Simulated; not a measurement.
# ZnSe (F-43m): V_Zn, q = +1, part 2 of 2

How does the lattice of ZnSe (F-43m) respond to V_Zn at charge +1, and which states lie at the filling edge? The model is a cell of 54 host atoms with 1 Zn taken out.

Plane-wave PAW DFT, r2SCAN; relaxation and single points of a defect supercell at fixed charge in a uniform background.

So far: Starting point; Relaxation, r2SCAN.

## (3) Single point

Level of this step: plane-wave PAW DFT, r2SCAN; single point of a charged defect supercell on the structure relaxed with r2SCAN; PAW set soft_1.

The relaxed structure is kept and the sampling changed to a 2×2×2 shifted mesh. This run also reports how far each state near the gap is spread, and the spin density at the nuclei.

The sampling is now a 2×2×2 shifted mesh.

qp1_M1.point/input.yaml reads:

```yaml
crystal:
  checkpoint: "../qp1_M1.relax.run"
  host: checkpoint
total_charge: 1
basis:
  ecutwfc: 500
  xc_grid: 2
hamiltonian:
  xc: r2scan
  pseudopotentials: { kind: paw, paw: { folder: soft_1 } }
kpoints:
  mp_grid: { grid: [2, 2, 2], shift: [0.5, 0.5, 0.5] }
magnetization:
  spin_polarized: true
  initial_magnetization: 1
  spin_locking: { lock_magnetization: hard }
scf:
  occupations: { method: fermi_dirac, width: 0.01 }
  max_iter: 100
output:
  forces: true
  eigenvalues: true
  charged_corrections:
    epsilon: 7.48
    static_epsilon: 10.54
    defect_position: [0.333333, 0.666667, 0.666667]
  eigenstates: { localisation: true }
  populations: true
  efg: {}
checkpoint:
  read: "../qp1_M1.relax.run"
  write: "../qp1_M1.point.run"
  compress: false
  write_wavefunctions: false
  write_every: 100000
```

Launch:

```console
$ dft run input.yaml --threads 6 --pin off --max-ram 37683MiB --backend cuda --events-out ev --progress --plain --runs-dir out
```

Numbers of over 12 decimals in the logs are rounded to 6 here.

Output:

```text
[...]
crystal.checkpoint: the structure is that of <dir>, a `relax` run, at its step 9: its result, under r2scan at a charge of 1 e; 53 atoms read, 0 with a starting moment; crystal.structure_sha256 for this input is
[...]
concurrent solve slots: 4 of 6 are kept, ahead of what memory takes: no pass of the eigensolver takes more rounds on 4
[...]
GPU FFT provider: cuFFT
GPU libraries: cuBLAS 13.8.2, cuFFT 12.4.0, cuSOLVER 12.3.4
Crystal: 53 atoms, lattice volume = 1227.092 Å³
Basis set: ecut = 500 eV, 30923 PW (Γ), exchange–correlation on 180×180×180 points (8 copies of the dense FFT grid, shifted against one another)
Bands: 447, of which v1, the nominal top of the filled ones, is band 372 counted from 1 (371 counted from 0)
Symmetry: 1 space group operations
[...]
k-points: 4 of 8 (time reversal used)
[...]
Stability of the state it starts from, as read at its close in the collinear treatment: not read, because the mixer in use, unlike msr1, does not test its closes by its own steps (another_mixer); its run was given moments
Starting moments: Σ|m| = 1 μB on 53 of 53 sites; this step starts from the density that it was given
[...]
GPU buffer pool allocated for 729000 grid points (all kernels)
[...]
SCF iter  16: F=-234425.363176 eV  HF=-234425.363176 eV  |F-HF|=7.80e-9  |Δ(HF+E_count)|=   3.36e-8  Δρ=4.18e-7 (↑3.79e-7 ↓4.18e-7)  dr2=8.23e-9  dr2_τ=2.21e-11  dr2_m=2.30e-10  M=1.000 μB ∫|m|=1.445 μB  ethr=4.05e-12  ⟨swp⟩=3.5  Hψ=9525  notcnv=0
SCF 1 converged in 16 iterations: F = -234425.363176 eV  dr2 = 8.23e-9
[...]
this state was not tested for a lower state beside it, because the mixer in use, unlike msr1, does not test its closes by its own steps (another_mixer; see scf.mixing.algorithm and scf.lower_state_search)
SCF converged after 16 iterations
Magnetization: 1.0000 μB (372.0000 up, 371.0000 down)
Absolute magnetization: 1.4386 μB (∫|ρ↑−ρ↓|, with the PAW one-centre terms)
[...]
Per-site moments (μB) at R_I (Å): [(-0.000953932, 1.010111), (-0.00427143, 1.010111), (-0.000811885, 1.008303), [... 50 left out ...]
Free energy (F): -234425.363176 eV
[...]
Internal energy: -234425.358201 eV  (E = F + TS)
E sigma→0 (E₀):  -234425.360689 eV
Entropy (-TS):   -0.004975 eV (-0.094 meV/atom)
Fermi energy:    5.833879 (↑ 5.834321, ↓ 5.777629) eV
[...]
--- Forces (eV/Å), atoms counted from 1 ---
  atom   1  Zn     0.00560148    -0.04227270    -0.03870516
  atom   2  Se    -0.00455688     0.03347085     0.02983801
  [... 15 atoms left out ...]
  atom  18  Se    -0.01170864     0.07327391     0.07142645
  [... 4 atoms left out ...]
  atom  23  Zn     0.05162824    -0.25469421    -0.00413455
  [... 1 atom left out ...]
  atom  25  Zn    -0.00884759    -0.06123236    -0.04369297
  [... 4 atoms left out ...]
  atom  30  Se     0.06825265     0.03247765     0.07840165
  atom  31  Zn     0.05039012    -0.01340097    -0.24986792
  [... 2 atoms left out ...]
  atom  34  Se     0.06696602     0.07911999     0.02755539
  atom  35  Se     0.05296889     0.14038349     0.12959530
  [... 10 atoms left out ...]
  atom  46  Zn    -0.01585382    -0.06058999    -0.04187665
  [... 3 atoms left out ...]
  atom  50  Zn    -0.01662142    -0.04533801    -0.05511348
  [... 1 atom left out ...]
  atom  52  Zn    -0.21178038    -0.02543238    -0.01723954
  [... 1 atom left out ...]
  max |Σ_I F_I| component: 2.75e-4 eV/Å
--- PAW observables at the nuclei: V_zz in 10²¹ V/m², potentials from the cell's mean, atoms counted from 1 ---
  [... 34 lines on atoms farther from the defect left out ...]
  atom  18  Se V_zz =    +2.436611   η = 0.3445   by run symmetry: allowed
            electrostatic potential = -4709.696216 V   contact ρ = 269619.853449 e/Å³   contact ρ_s (e/Å³): all electrons +0.599087, valence +0.362894
  [... 8 lines on atoms farther from the defect left out ...]
  atom  23  Zn V_zz =    -2.153534   η = 0.2781   by run symmetry: allowed
[...]
atom  25  Zn V_zz =    -1.453101   η = 0.8897   by run symmetry: allowed
[...]
atom  30  Se V_zz =    +2.565390   η = 0.3226   by run symmetry: allowed
[...]
atom  31  Zn V_zz =    -2.119717   η = 0.2982   by run symmetry: allowed
[...]
atom  34  Se V_zz =    +2.531745   η = 0.3287   by run symmetry: allowed
[...]
atom  35  Se V_zz =    +0.486973   η = 0.0364   by run symmetry: allowed
[...]
atom  46  Zn V_zz =    +1.410318   η = 0.8373   by run symmetry: allowed
[...]
atom  50  Zn V_zz =    +1.437356   η = 0.8033   by run symmetry: allowed
[...]
atom  52  Zn V_zz =    -1.812474   η = 0.2420   by run symmetry: allowed
[...]
--- Charged-cell corrections in eV (Makov–Payne, q = +1.000 e, ε = 7.480 of the electrons, 10.540 with the ions) ---
[...]
E_corr1          = +0.259677  (monopole, q²α_M/2εL)
  F Makov-Payne    = n/a  (the rows are of the electrons' constant alone; dft place-levels tells what screens the charge)
[...]
--- Band table (eV; the first three rows and the last of 8) ---
[...]
[... further k-points left out ...]
--- Löwdin populations: 53 sites ---
  site symbol       q [e]    m [muB]
     0     Zn     10.7043     0.0000
     1     Se     17.0759    -0.0072
  [... 15 atoms left out ...]
    17     Se     16.8890     0.1883
  [... 4 atoms left out ...]
    22     Zn     10.7125     0.0002
  [... 1 atom left out ...]
    24     Zn     10.7036    -0.0004
  [... 4 atoms left out ...]
    29     Se     16.8869     0.2040
    30     Zn     10.7126     0.0002
  [... 2 atoms left out ...]
    33     Se     16.8873     0.2020
    34     Se     16.8714     0.2022
  [... 10 atoms left out ...]
    45     Zn     10.7030    -0.0005
  [... 3 atoms left out ...]
    49     Zn     10.7029    -0.0004
  [... 1 atom left out ...]
    51     Zn     10.7130     0.0001
  [... 1 atom left out ...]
  spilling = 0.006419 (of n_electrons = 743.000000)
```

Wall time 34 s (1 × NVIDIA H100 80GB HBM3 with 6 threads of AMD EPYC 7R13 (Zen 3), shared host); peak memory 3.8 GiB; 2.5 min of CPU time.

Under r2SCAN at a 2×2×2 shifted mesh the largest force component on this structure is 0.25 eV/Å, so it isn't at rest in these settings.

From eigenstates.tsv, first k-point; energies on the run's zero. The participation number counts the atoms that a state is spread over, of 53; bands count from 0.

```csv
spin,band,energy (eV),occupation,participation,largest share on,share
down,365,5.358,1.00,35.3,Se30,0.04
down,366,5.475,1.00,32.8,Se4,0.06
down,367,5.486,1.00,32.3,Se45,0.07
down,368,5.593,1.00,7.6,Se35,0.32
down,369,5.723,1.00,22.0,Se30,0.12
down,370,5.726,0.99,21.9,Se18,0.15
down,371,6.077,0.00,15.0,Se30,0.17
down,372,6.080,0.00,16.1,Se18,0.19
down,373,8.525,0.00,51.1,Zn3,0.03
down,374,9.218,0.00,47.2,Zn19,0.03
down,375,9.413,0.00,41.7,Zn36,0.06
up,365,5.349,1.00,35.1,Se47,0.04
up,366,5.384,1.00,19.6,Se35,0.17
up,367,5.442,1.00,30.4,Se30,0.06
up,368,5.450,1.00,29.4,Se18,0.08
up,369,5.609,1.00,21.3,Se30,0.13
up,370,5.622,1.00,22.2,Se18,0.15
up,371,5.975,0.00,34.9,Se30,0.07
up,372,5.988,0.00,34.6,Se18,0.08
up,373,8.507,0.00,51.1,Zn3,0.03
up,374,9.204,0.00,47.1,Zn19,0.03
up,375,9.396,0.00,41.6,Zn36,0.06
```

Löwdin populations of the atoms near the centre, and their excess over far atoms of the same element, which can also hold differences between inequivalent host sites (the log counts sites from 0):

```csv
atom,distance from the centre (Å),electrons,excess
Se35,2.19,16.871,-0.179
Se30,2.45,16.887,-0.163
Se34,2.45,16.887,-0.163
Se18,2.46,16.889,-0.161
Zn31,3.90,10.713,0.009
Zn23,3.90,10.712,0.009
Zn52,3.90,10.713,0.010
Zn46,3.97,10.703,0.000
```

The largest moments in the atoms' spheres: Se35 0.11, Se30 0.11, Se34 0.11, Se18 0.10, Se24 0.03, Se32 0.03 μB.

Contact couplings A = (2/3) μ0 ge μB gN μN ρs / (2S h), for each element's most abundant magnetic isotope:

```csv
atom,isotope,distance from the centre (Å),contact spin density (e/Å³),A (MHz)
Se35,77Se,2.19,1.08,137.2
Se30,77Se,2.45,0.641,81.4
Se34,77Se,2.45,0.637,80.8
Se18,77Se,2.46,0.599,76.0
Se24,77Se,6.14,0.114,14.4
Se32,77Se,6.14,0.113,14.3
Se53,77Se,6.14,0.109,13.9
Se20,77Se,6.17,0.103,13.1
Se41,77Se,6.17,0.0971,12.3
Se49,77Se,6.17,0.0963,12.2
```

From the caveats of place-levels on the r2SCAN run of this state at a 2×2×2 shifted mesh, each cut to its opening words:

- charge +1 (1 μB): it parts from the run at its places by a charge that spreads by about 1.8 Å along one vector (1.7 Å or more is wide), by the spins about the atoms, where the [...]
- charge +1 (1 μB): a band-filling correction moves a carrier to the host's band edge, which changes its energy by -0.142 eV
- charge +1 (1 μB): its alignment with the host at atomic sites is doubtful: the mean over the far sites moves by -0.1430 eV from their farther parts to their nearer, more than [...]
- charge +1 (1 μB): the host's ions (past the first shell or, of a walk that freed a part, those that it held) aren't shown at rest: they stand up to 0.135 Å off their sites, 2.42 [...]
- charge +1 (1 μB): flagged: stability check not made

## (4) What came out

```
charge                                                                 : +1
total moment                                                           : 1.00 μB, locked in the input
energy gained in the first finished relaxation of this state as set up : 0.63 eV, from the randomly displaced start
largest displacement from the ideal sites                              : 0.25 Å
atoms nearest to the centre                                            : Se 2.19, Se 2.45, Se 2.45, Se 2.46, Zn 3.90, Zn 3.90, Zn 3.90 Å
states at the filling edge                                             : filled in part
largest moment in an atom's sphere                                     : 0.11 μB on Se35; 3 others come within a tenth of that
```

What this shows: At charge +1 the cell relaxes by 0.63 eV from its start (a figure that depends in part on that start) in its first finished relaxation; after the last one (r2SCAN) atoms stand up to 0.25 Å from the ideal sites. place-levels (r2SCAN) holds charge +1 at 1 μB (lowest) and 3 μB (0.13 eV over the lowest), and puts (+1/0) at -0.04 eV (with band filling) above the valence top, with a gap of 1.86 eV. The energy fell by 0.627 eV from the randomly displaced start; against the sites as typed, Se35 ends farthest off, by 0.25 Å, once the mean shift is taken out. Against a neutral run at the same places, place-levels reads the difference in charge as wide (1.80 Å where it is widest against the cell, wide from 1.70 Å); the carrier so read can be that of either run. Under r2SCAN at a 2×2×2 shifted mesh, some levels at the filling edge are filled in part, under a smearing of 0.01 eV. Under r2SCAN at a 2×2×2 shifted mesh, the place-levels run that reads this state adds a band-filling term of -0.14 eV, which it does where it finds carriers beyond a band edge of the host. Under r2SCAN the spin or a carrier reads as spread out; as far as it is, those hyperfine couplings shrink as the cell grows and aren't those of a centre alone. What this leaves open: r2SCAN makes the gap too small and tends to spread out bound carriers; force components of up to 0.25 eV/Å remain in a run at the final settings.

[Logs are printed without paths, hosts, clocks, repeated set-up lines and the standing remarks that a program may print on its own settings, such as how far it seeks lower states.]

[Hosts, paths, dates, database ids (printed as entryN), source tags and the programs' standing remarks are cut or masked in the printed files.]

[A defect's name tells the site on which it was built; relaxed atoms can leave that site.]

[For some hosts the program warned that the k-mesh of the response run may be too coarse for force constants and the static dielectric constant; such warnings are not shown here.]
